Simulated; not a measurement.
# Levels of theory for the phonons of ZrB (Fm-3m), part 3 of 3

Wanted: the same phonon run on ZrB (Fm-3m) at several levels of theory.

DFT PBEsol, scalar-relativistic, plane waves, PAW (the session's first sound run).

So far. Step 8 (Relaxation at the next level, cutoff 420 eV, level PBE …): The volume is 14.74 Å³/atom, +2.6 % against the base level. Step 9 (Phonons at this level, cutoff 420 eV, task phonons by …): The highest optical mode at the zone centre (no LO-TO term) is 423.6 cm⁻¹, -17.2 cm⁻¹ against the base run, at a volume +2.6 % from the base. Acoustic zeros apart, the lowest mode solved is real, 157 cm⁻¹.

## Step 10: Relaxation at the next level, cutoff 420 eV, level RPBE, PAW

RPBE binds more weakly than PBE, so it marks the soft end of the GGA family. The cell is relaxed at this level first, starting from the base cell; the level goes from PBEsol, PAW to RPBE, PAW.

This step: DFT RPBE, scalar-relativistic, plane waves, PAW.

File input.yaml:

```yaml
crystal:
  lattice:
    - [0.0, 2.4311025593, 2.4311025593]
    - [2.4311025593, 0.0, 2.4311025593]
    - [2.4311025593, 2.4311025593, 0.0]
  atoms:
    - { symbol: Zr, position: [0.0, 0.0, 0.0] }
    - { symbol: B, position: [0.5, 0.5, 0.5] }
kpoints:
  mp_grid: { grid: [16, 16, 16] }
hamiltonian:
  xc: rpbe
scf:
  occupations: { method: methfessel_paxton, width: 0.15 }
output:
  forces: true
  stress: true
  eigenvalues: true
relax:
  adjacent_minimum: "off"
  f_tol: 0.001
  max_steps: 60
  cell: { stress_tol: 0.01 }
```

Run with:

```sh
$ dft run input.yaml --threads 4 --pin off --max-ram 7168MiB --backend cpu --events-out ev --progress --plain --runs-dir out
```

Numbers of over 12 decimals in the logs are rounded to 6 here.

The log of the run:

```text
[...]
Crystal: 2 atoms, lattice volume = 28.737 Å³
Basis set: ecut = 420 eV, 537 PW (Γ), exchange–correlation on 48×48×48 points (8 copies of the dense FFT grid, shifted against one another)
Bands: 12, of which v1, the nominal top of the filled ones, is band 8 counted from 1 (7 counted from 0)
Symmetry: 48 space group operations
[...]
k-points: 145 of 4096
[...]
k-point 144: bands = [... 4 lower, 6.6442, 10.9424, 10.9424, 11.1403, 16.4004, 16.4004, 17.6429, 18.6974]
--- Relaxed structure (6 steps of the walk, 6 accepted, 2 SCFs on fresh bases) ---
[...]
cell:  # Å, volume = 29.9865 Å³
    - [0, 2.465843, 2.465843]
    - [2.465843, 0, 2.465843]
    - [2.465843, 2.465843, 0]
  atoms:
    - { symbol: Zr, position: [0, 0, 0] }
    - { symbol: B, position: [0.5, 0.5, 0.5] }
[key lines of the parts left out:]
SCF converged after 4 iterations
Free energy (F): -4348.466451 eV
Fermi energy:    12.016184 eV
P = ⅓ Tr σ = 0.0002 GPa (0.002 kbar)
```

The job ended after 2.9 s (4 threads of AMD EPYC 9R45, shared host; peak memory 0.45 GiB).

Step by step:

```csv
step,energy less that of the first step (eV),largest force component (eV/Å),pressure (GPa),volume (Å³)
1,0.0000,0.0000,7.08,28.74
2,-0.0016,0.0000,-5.83,31.24
3,-0.0258,0.0000,-0.38,30.06
4,-0.0259,0.0000,0.02,29.98
5,-0.0259,0.0000,0.00,29.98
6*,-0.0267,0.0000,0.03,29.98
7,-0.0267,0.0000,0.00,29.99
8*,-0.0267,0.0000,0.00,29.99
```

Relaxation steps marked * repeat the geometry before them on a plane-wave basis chosen anew for their cell, so energy and pressure can jump there.

Forces are held to the 48 operations that the run works with; a distortion that breaks them can't arise in this run.

| conventional cell, symmetrised | before | after | change |
| --- | --- | --- | --- |
| a (Å) | 4.862 | 4.932 | +1.4 % |
| b (Å) | 4.862 | 4.932 | +1.4 % |
| c (Å) | 4.862 | 4.932 | +1.4 % |
| volume (Å³/atom) | 14.37 | 14.99 | +4.3 % |

Final coordinates:

```xyz
2
Lattice="0.0000 2.4658 2.4658 2.4658 0.0000 2.4658 2.4658 2.4658 0.0000" Properties=species:S:1:pos:R:3 pbc="T T T"
Zr    0.0000    0.0000    0.0000
B     2.4658    2.4658    2.4658
```

The volume is 14.99 Å³/atom, +4.3 % against the base level.

## Step 11: Phonons at this level, cutoff 420 eV, task phonons by linear response (run 4)

Phonons at this level's own cell.

File input.yaml:

```yaml
crystal:
  lattice:
    - [0.0, 2.465843179, 2.465843179]
    - [2.465843179, 0.0, 2.465843179]
    - [2.465843179, 2.465843179, 0.0]
  atoms:
    - { symbol: Zr, position: [0.0, 0.0, 0.0] }
    - { symbol: B, position: [0.5, 0.5, 0.5] }
kpoints:
  mp_grid: { grid: [16, 16, 16] }
hamiltonian:
  xc: rpbe
scf:
  occupations: { method: methfessel_paxton, width: 0.15 }
output:
  eigenvalues: true
phonons:
  method: dfpt
  qmesh: [2, 2, 2]
  temperatures: { t_max: 1000, t_step: 50 }
  qpath:
    path:
      - [[0.0, 0.0, 0.0], [0.5, 0.0, 0.5], [0.625, 0.25, 0.625]]
      - [[0.375, 0.375, 0.75], [0.0, 0.0, 0.0], [0.5, 0.5, 0.5], [0.5, 0.25, 0.75], [0.5, 0.0, 0.5]]
    npoints: 10
```

The log of the run:

```text
[...]
Crystal: 2 atoms, lattice volume = 29.987 Å³
Basis set: ecut = 420 eV, 561 PW (Γ), exchange–correlation on 48×48×48 points (8 copies of the dense FFT grid, shifted against one another)
Bands: 12, of which v1, the nominal top of the filled ones, is band 8 counted from 1 (7 counted from 0)
Symmetry: 48 space group operations
k-points: 145 of 4096
[...]
k-point 144: bands = [... 4 lower, 6.6442, 10.9424, 10.9424, 11.1403, 16.4004, 16.4004, 17.6429, 18.6974]
[...]
ASR residual: 1.632e-4 → 0.000e0 eV/Å²; symmetrization residual: 1.169e-6 eV/Å²
  ASR residual per site (eV/Å²): 1.63e-4 2.03e-5
  Γ frequencies (cm⁻¹): 0.00 0.00 0.00 416.34 416.34 416.34
--- Phonons (arbitrary-q DFPT): 3 irreducible q on the 2×2×2 mesh ---
[...]
interpolated dispersion: 62 rows × 6 modes
[...]
[key lines of the parts left out:]
SCF converged after 7 iterations
Free energy (F): -4348.466451 eV
Fermi energy:    12.016184 eV
```

The job ended after 15 s (4 threads; peak memory 1.3 GiB).

The highest optical mode at the zone centre (no LO-TO term) is 416.3 cm⁻¹, -24.4 cm⁻¹ against the base run, at a volume +4.3 % from the base. Acoustic zeros apart, the lowest mode solved is real, 156 cm⁻¹.

## Step 12: Relaxation at the next level, cutoff 500 eV, level r2SCAN+rVV10, PAW

The meta-GGA r2SCAN uses the kinetic energy density and often gives cells nearer experiment than a GGA. The rVV10 kernel adds long-range dispersion to the meta-GGA, which matters where layers or molecules are weakly bound. The cell is relaxed at this level first, starting from the base cell; the level goes from PBEsol, PAW to r2SCAN+rVV10, PAW, with a cutoff of 500 eV. More than one thing changes, so a shift can't be laid on one alone.

This step: DFT r2SCAN+rVV10, scalar-relativistic, plane waves, PAW.

File input.yaml:

```yaml
crystal:
  lattice:
    - [0.0, 2.4311025593, 2.4311025593]
    - [2.4311025593, 0.0, 2.4311025593]
    - [2.4311025593, 2.4311025593, 0.0]
  atoms:
    - { symbol: Zr, position: [0.0, 0.0, 0.0] }
    - { symbol: B, position: [0.5, 0.5, 0.5] }
kpoints:
  mp_grid: { grid: [16, 16, 16] }
hamiltonian:
  xc: r2scan
  dispersion: rvv10
scf:
  occupations: { method: methfessel_paxton, width: 0.15 }
output:
  forces: true
  stress: true
  eigenvalues: true
relax:
  adjacent_minimum: "off"
  f_tol: 0.001
  max_steps: 60
  cell: { stress_tol: 0.01 }
```

The log of the run:

```text
[...]
Crystal: 2 atoms, lattice volume = 28.737 Å³
Basis set: ecut = 500 eV, 725 PW (Γ), exchange–correlation on 120×120×120 points (64 copies of the dense FFT grid, shifted against one another)
Bands: 12, of which v1, the nominal top of the filled ones, is band 8 counted from 1 (7 counted from 0)
Symmetry: 48 space group operations
[...]
k-points: 145 of 4096
[...]
k-point 144: bands = [... 4 lower, 6.3304, 11.0156, 11.0156, 11.2204, 16.9385, 16.9385, 18.3184, 19.3995]
--- Relaxed structure (4 steps of the walk, 3 accepted, 1 SCFs on fresh bases) ---
[...]
cell:  # Å, volume = 29.4624 Å³
    - [0, 2.451391, 2.451391]
    - [2.451391, 0, 2.451391]
    - [2.451391, 2.451391, 0]
  atoms:
    - { symbol: Zr, position: [0, 0, 0] }
    - { symbol: B, position: [0.5, 0.5, 0.5] }
[key lines of the parts left out:]
SCF converged after 6 iterations
Free energy (F): -4350.927675 eV
Fermi energy:    12.169929 eV
P = ⅓ Tr σ = 0.0076 GPa (0.076 kbar)
```

Elapsed: 5.1 s, on 4 threads; peak memory 0.61 GiB; 18 s of CPU time.

The steps of the relaxation:

| step | energy less that of the first step (eV) | largest force component (eV/Å) | pressure (GPa) | volume (Å³) |
| --- | --- | --- | --- | --- |
| 1 | 0.0000 | 0.0000 | 4.32 | 28.74 |
| 2 | 0.0015 | 0.0000 | -4.14 | 30.25 |
| 3 | -0.0093 | 0.0000 | 0.06 | 29.45 |
| 4 | -0.0093 | 0.0000 | 0.00 | 29.46 |
| 5* | -0.0096 | 0.0000 | 0.01 | 29.46 |

Relaxation steps marked * repeat the geometry before them on a plane-wave basis chosen anew for their cell, so energy and pressure can jump there. Relaxation step 2 was tried and not accepted.

The run keeps the 48 symmetry operations that it works with, so distortions that break them were not tested.

| conventional cell, symmetrised | before | after | change |
| --- | --- | --- | --- |
| a (Å) | 4.862 | 4.903 | +0.8 % |
| b (Å) | 4.862 | 4.903 | +0.8 % |
| c (Å) | 4.862 | 4.903 | +0.8 % |
| volume (Å³/atom) | 14.37 | 14.73 | +2.5 % |

The relaxed structure:

```xyz
2
Lattice="0.0000 2.4514 2.4514 2.4514 0.0000 2.4514 2.4514 2.4514 0.0000" Properties=species:S:1:pos:R:3 pbc="T T T"
Zr    0.0000    0.0000    0.0000
B     2.4514    2.4514    2.4514
```

The volume is 14.73 Å³/atom, +2.5 % against the base level.

The cell grew by 2.5 % in volume.

## Step 13: Phonons at this level, cutoff 500 eV, task phonons by finite displacements

Phonons at this level's own cell. They come from finite displacements.

input.yaml, the sections that differ from step 12:

```yaml
crystal:
  lattice:
    - [0.0, 2.4513905811, 2.4513905811]
    - [2.4513905811, 0.0, 2.4513905811]
    - [2.4513905811, 2.4513905811, 0.0]
  atoms:
    - { symbol: Zr, position: [0.0, 0.0, 0.0] }
    - { symbol: B, position: [0.5, 0.5, 0.5] }
output:
  eigenvalues: true
phonons:
  method: fd
  qmesh: [2, 2, 2]
  temperatures: { t_max: 1000, t_step: 50 }
  qpath:
    path:
      - [[0.0, 0.0, 0.0], [0.5, 0.0, 0.5], [0.625, 0.25, 0.625]]
      - [[0.375, 0.375, 0.75], [0.0, 0.0, 0.0], [0.5, 0.5, 0.5], [0.5, 0.25, 0.75], [0.5, 0.0, 0.5]]
    npoints: 10
# kpoints, hamiltonian, scf: as in step 12
# relax: removed
```

The log of the run:

```text
[...]
Crystal: 4 atoms, lattice volume = 58.925 Å³
Basis set: ecut = 500 eV, 1479 PW (Γ), FFT grids on a1, a2, −a2+a3, exchange–correlation on 150×150×250 points (125 copies of the dense FFT grid, shifted against one another)
Bands: 18, of which v1, the nominal top of the filled ones, is band 15 counted from 1 (14 counted from 0)
Symmetry: 24 space group operations
k-points: 213 of 2048
[...]
symmetry images taken by strict's conditions (phonons.symmetry_images: auto; settled by a nonlocal correlation, of whose share no term of the forces tells)
[...]
q = [0.0000, 0.0000, 0.0000] (star 1, supercell 1; hermiticity 0.00e0, symmetrization 1.04e-6): -0.00 0.00 0.00 424.50 424.50 424.50
[...]
joined force constants: q→R imaginary residual 2.40e-17
[...]
[key lines of the parts left out:]
SCF converged after 2 iterations
Free energy (F): -8701.855352 eV
Fermi energy:    12.169929 eV
```

Elapsed: 62 s, on 4 threads; peak memory 1.3 GiB; 4 min of CPU time.

The highest optical mode at the zone centre (no LO-TO term) is 424.5 cm⁻¹, -16.2 cm⁻¹ against the base run, at a volume +2.5 % from the base. Acoustic zeros apart, the lowest mode solved is real, 163 cm⁻¹.

## Step 14: Relaxation at the next level, cutoff 420 eV, level PBE+D3(BJ), PAW

PBE is the common GGA; it tends to give cells a little large. A dispersion correction is added, which pulls weakly bound parts together and so changes the cell and the soft modes. The cell is relaxed at this level first, starting from the base cell; the level goes from PBEsol, PAW to PBE+D3(BJ), PAW. More than one thing changes, so a shift can't be laid on one alone.

This step: DFT PBE+D3(BJ), scalar-relativistic, plane waves, PAW.

File input.yaml:

```yaml
crystal:
  lattice:
    - [0.0, 2.4311025593, 2.4311025593]
    - [2.4311025593, 0.0, 2.4311025593]
    - [2.4311025593, 2.4311025593, 0.0]
  atoms:
    - { symbol: Zr, position: [0.0, 0.0, 0.0] }
    - { symbol: B, position: [0.5, 0.5, 0.5] }
kpoints:
  mp_grid: { grid: [16, 16, 16] }
hamiltonian:
  xc: pbe
  dispersion: d3bj
scf:
  occupations: { method: methfessel_paxton, width: 0.15 }
output:
  forces: true
  stress: true
  eigenvalues: true
relax:
  adjacent_minimum: "off"
  f_tol: 0.001
  max_steps: 60
  cell: { stress_tol: 0.01 }
```

The log of the run:

```text
[...]
Crystal: 2 atoms, lattice volume = 28.737 Å³
Basis set: ecut = 420 eV, 537 PW (Γ), exchange–correlation on 48×48×48 points (8 copies of the dense FFT grid, shifted against one another)
Bands: 12, of which v1, the nominal top of the filled ones, is band 8 counted from 1 (7 counted from 0)
Symmetry: 48 space group operations
[...]
k-points: 145 of 4096
[...]
k-point 144: bands = [... 4 lower, 7.1699, 11.4888, 11.4888, 11.6452, 17.1116, 17.1116, 18.4719, 19.6091]
--- Relaxed structure (3 steps of the walk, 2 accepted, 1 SCFs on fresh bases) ---
[...]
cell:  # Å, volume = 28.7007 Å³
    - [0.0, 2.430082, 2.430082]
    - [2.430082, 0, 2.430082]
    - [2.430082, 2.430082, 0]
  atoms:
    - { symbol: Zr, position: [0, 0, 0] }
    - { symbol: B, position: [0.5, 0.5, 0.5] }
[key lines of the parts left out:]
SCF converged after 5 iterations
Free energy (F): -4341.308777 eV
Fermi energy:    12.544264 eV
P = ⅓ Tr σ = -0.0011 GPa (-0.011 kbar)
```

It took 1.3 s on 4 threads; peak memory 0.45 GiB; 4.5 s of CPU time.

The volume is 14.35 Å³/atom, -0.1 % against the base level.

## Step 15: Phonons at this level, cutoff 420 eV, task phonons by linear response (run 5)

Phonons at this level's own cell.

input.yaml, the sections that differ from step 14:

```yaml
crystal:
  lattice:
    - [0.0, 2.4300818428, 2.4300818428]
    - [2.4300818428, 0.0, 2.4300818428]
    - [2.4300818428, 2.4300818428, 0.0]
  atoms:
    - { symbol: Zr, position: [0.0, 0.0, 0.0] }
    - { symbol: B, position: [0.5, 0.5, 0.5] }
output:
  eigenvalues: true
phonons:
  method: dfpt
  qmesh: [2, 2, 2]
  temperatures: { t_max: 1000, t_step: 50 }
  qpath:
    path:
      - [[0.0, 0.0, 0.0], [0.5, 0.0, 0.5], [0.625, 0.25, 0.625]]
      - [[0.375, 0.375, 0.75], [0.0, 0.0, 0.0], [0.5, 0.5, 0.5], [0.5, 0.25, 0.75], [0.5, 0.0, 0.5]]
    npoints: 10
# kpoints, hamiltonian, scf: as in step 14
# relax: removed
```

The log of the run:

```text
[...]
Crystal: 2 atoms, lattice volume = 28.701 Å³
Basis set: ecut = 420 eV, 537 PW (Γ), exchange–correlation on 48×48×48 points (8 copies of the dense FFT grid, shifted against one another)
Bands: 12, of which v1, the nominal top of the filled ones, is band 8 counted from 1 (7 counted from 0)
Symmetry: 48 space group operations
k-points: 145 of 4096
[...]
ASR residual per site (eV/Å²): 4.48e-5 7.79e-6
  Γ frequencies (cm⁻¹): 0.00 0.00 0.00 441.13 441.13 441.13
--- Phonons (arbitrary-q DFPT): 3 irreducible q on the 2×2×2 mesh ---
[...]
interpolated dispersion: 62 rows × 6 modes
[...]
[key lines of the parts left out:]
SCF converged after 8 iterations
Free energy (F): -4341.308777 eV
Fermi energy:    12.544264 eV
```

Wall time 14 s (4 threads); peak memory 1.2 GiB.

The highest optical mode at the zone centre (no LO-TO term) is 441.1 cm⁻¹, +0.4 cm⁻¹ against the base run, at a volume -0.1 % from the base. Acoustic zeros apart, the lowest mode solved is real, 157 cm⁻¹.

## Step 16: Comparing the runs

Times are for 4 threads of AMD EPYC 9R45, shared host. Results by setting:

```csv
no.,level,highest optical mode at the zone centre (no LO-TO term) (cm⁻¹),volume per atom (Å³),time,memory (GiB)
1,"PBEsol, PAW",440.8,14.37,15 s,1.2
2,"LDA, PAW",443.4,14.09,15 s,1.2
3,"PBE, PAW",423.6,14.74,14 s,1.3
4,"RPBE, PAW",416.3,14.99,15 s,1.3
5,"r2SCAN+rVV10, PAW",424.5,14.73,62 s,1.3
6,"PBE+D3(BJ), PAW",441.1,14.35,14 s,1.2
```

The runs together. Table of phonon density of states by wavenumber; read off at these points; values in 1/cm⁻¹/cell:

```
wavenumber (cm⁻¹)  PBEsol, PAW  LDA, PAW  PBE, PAW  RPBE, PAW  r2SCAN+rVV10, PAW  PBE+D3(BJ), PAW
             25.0       1.7e-4    1.6e-4    1.8e-4     2.0e-4             1.8e-4           1.6e-4
             50.0       8.0e-4    7.6e-4    8.4e-4     8.8e-4             8.3e-4           7.7e-4
             75.0      0.00198   0.00188   0.00209    0.00221            0.00204          0.00192
            100.0      0.00404   0.00383   0.00429    0.00456            0.00413           0.0039
            125.0      0.00769   0.00726    0.0083    0.00892            0.00778          0.00741
            150.0       0.0162    0.0152    0.0180     0.0198             0.0157           0.0154
            175.0       0.0316    0.0291    0.0383     0.0445             0.0362           0.0302
            187.5       0.0462    0.0389    0.0658     0.0891             0.0614           0.0413
            192.5       0.0530    0.0475    0.0911     0.0461             0.0813           0.0497
            200.0       0.0722    0.0744    0.0338     0.0247             0.0449           0.0744
            225.0            0    1.2e-4         0          0             1.9e-4           1.3e-4
            250.0            0         0         0          0                  0                0
            275.0            0         0         0          0                  0                0
            300.0            0         0         0          0                  0                0
            325.0            0         0         0          0                  0                0
            350.0            0         0         0          0                  0                0
            375.0            0         0         0          0                  0                0
            400.0            0         0         0    0.00844                  0                0
            407.5            0         0   0.00457      0.112             4.0e-4                0
            417.5       3.4e-4         0    0.0924     0.0586             0.0826                0
            425.0       0.0535    0.0142    0.0605     0.0329             0.0604           0.0288
            432.5       0.0684    0.0898    0.0330     0.0287             0.0313           0.0877
            437.5       0.0808    0.0738    0.0304     0.0274             0.0287           0.0795
            450.0       0.0364    0.0370    0.0265     0.0276             0.0255           0.0348
            475.0       0.0211    0.0272    0.0147     0.0111             0.0170           0.0292
            500.0      0.00894    0.0107   0.00619    0.00436            0.00708           0.0103
            525.0       0.0037   0.00506         -          -             0.0022          0.00464
```

The runs together, line C_V. The C_V by temperature; values in J/mol-atom/K:

```csv
temperature (K),"PBEsol, PAW","LDA, PAW","PBE, PAW","RPBE, PAW","r2SCAN+rVV10, PAW","PBE+D3(BJ), PAW"
0,0,0,0,0,0,0
50,2.38,2.29,2.52,2.63,2.43,2.32
100,8.35,8.21,8.63,8.82,8.51,8.26
150,13.0,12.9,13.4,13.6,13.3,12.9
200,16.4,16.3,16.7,16.9,16.7,16.3
250,18.7,18.6,19.0,19.2,18.9,18.7
300,20.3,20.2,20.5,20.6,20.4,20.2
350,21.4,21.3,21.5,21.6,21.5,21.3
400,22.1,22.0,22.2,22.3,22.2,22.1
450,22.6,22.6,22.8,22.8,22.7,22.6
500,23.0,23.0,23.1,23.2,23.1,23.0
550,23.4,23.3,23.4,23.5,23.4,23.3
600,23.6,23.6,23.7,23.7,23.7,23.6
650,23.8,23.8,23.8,23.9,23.8,23.8
700,23.9,23.9,24.0,24.0,24.0,23.9
750,24.1,24.0,24.1,24.1,24.1,24.1
800,24.2,24.2,24.2,24.2,24.2,24.2
850,24.3,24.2,24.3,24.3,24.3,24.2
900,24.3,24.3,24.4,24.4,24.4,24.3
950,24.4,24.4,24.4,24.4,24.4,24.4
1000,24.4,24.4,24.5,24.5,24.5,24.4
```

## Step 17: The ladder

All rungs together, with their cost.

Cost is the CPU time of the rung's last relaxation and its phonon run, which differ in method or in what they compute, so the costs are not like for like. Ladder, by row:

| level | volume (Å³/atom) | gap on mesh (eV) | highest optical mode at Γ (cm⁻¹) | lowest solved mode, acoustic zeros apart (cm⁻¹) | highest frequency (cm⁻¹) | zero-point energy (eV/cell) | mean ε∞ | core-minutes |
| --- | --- | --- | --- | --- | --- | --- | --- | --- |
| PBEsol, PAW | 14.37 | 0 | 440.8 | 156.4 | 537.1 | 0.1167 | – | 1 |
| LDA, PAW | 14.09 | 0 | 443.4 | 156.8 | 545.7 | 0.1181 | – | 1 |
| PBE, PAW | 14.74 | 0 | 423.6 | 156.7 | 522.3 | 0.1135 | – | 1 |
| RPBE, PAW | 14.99 | 0 | 416.3 | 156 | 512.9 | 0.1115 | – | 1.1 |
| r2SCAN+rVV10, PAW | 14.73 | 0 | 424.5 | 162.6 | 531.1 | 0.1144 | – | 4.3 |
| PBE+D3(BJ), PAW | 14.35 | 0 | 441.1 | 157.2 | 542 | 0.1176 | – | 0.9 |

## Step 18: Summary of results

```
highest optical mode at the zone centre (no LO-TO term), PBEsol, PAW       : 441 cm⁻¹
highest optical mode at the zone centre (no LO-TO term), LDA, PAW          : 443 cm⁻¹
highest optical mode at the zone centre (no LO-TO term), PBE, PAW          : 424 cm⁻¹
highest optical mode at the zone centre (no LO-TO term), RPBE, PAW         : 416 cm⁻¹
highest optical mode at the zone centre (no LO-TO term), r2SCAN+rVV10, PAW : 424 cm⁻¹
highest optical mode at the zone centre (no LO-TO term), PBE+D3(BJ), PAW   : 441 cm⁻¹
```

Across the rungs the highest optical mode at the zone centre (no LO-TO term) spans 416 cm⁻¹ (RPBE, PAW) to 443 cm⁻¹ (LDA, PAW), a spread of 6.2 % of the base value, while the cell spans 14.09 (LDA, PAW) to 14.99 Å³/atom (RPBE, PAW). Rung by rung, a larger cell goes with a softer mode, which suggests that volume drives much of the spread. The phonon runs cost from 50 s (PBE+D3(BJ), PAW) to 4 min (r2SCAN+rVV10, PAW) of CPU time. The rungs differ in method, mesh or in what they compute (field response, Raman tensors), so these times are not like for like. With no gap, or one that is small against the smearing, the frequencies hang on the k mesh and the smearing, most of all near Kohn anomalies. The phonon runs are without spin polarisation, although the cell has an odd electron count. In the phonons the program treats the change of the C6 weights of the dispersion term with coordination only in part. These are harmonic frequencies at zero temperature: anharmonic shifts, linewidths and thermal expansion are left out.

[Logs are printed without paths, hosts, clocks, repeated set-up lines and the standing remarks that a program may print on its own settings, such as how far it seeks lower states.]

[Hosts, paths, dates, database ids (printed as entryN), source tags and the programs' standing remarks are cut or masked in the printed files.]
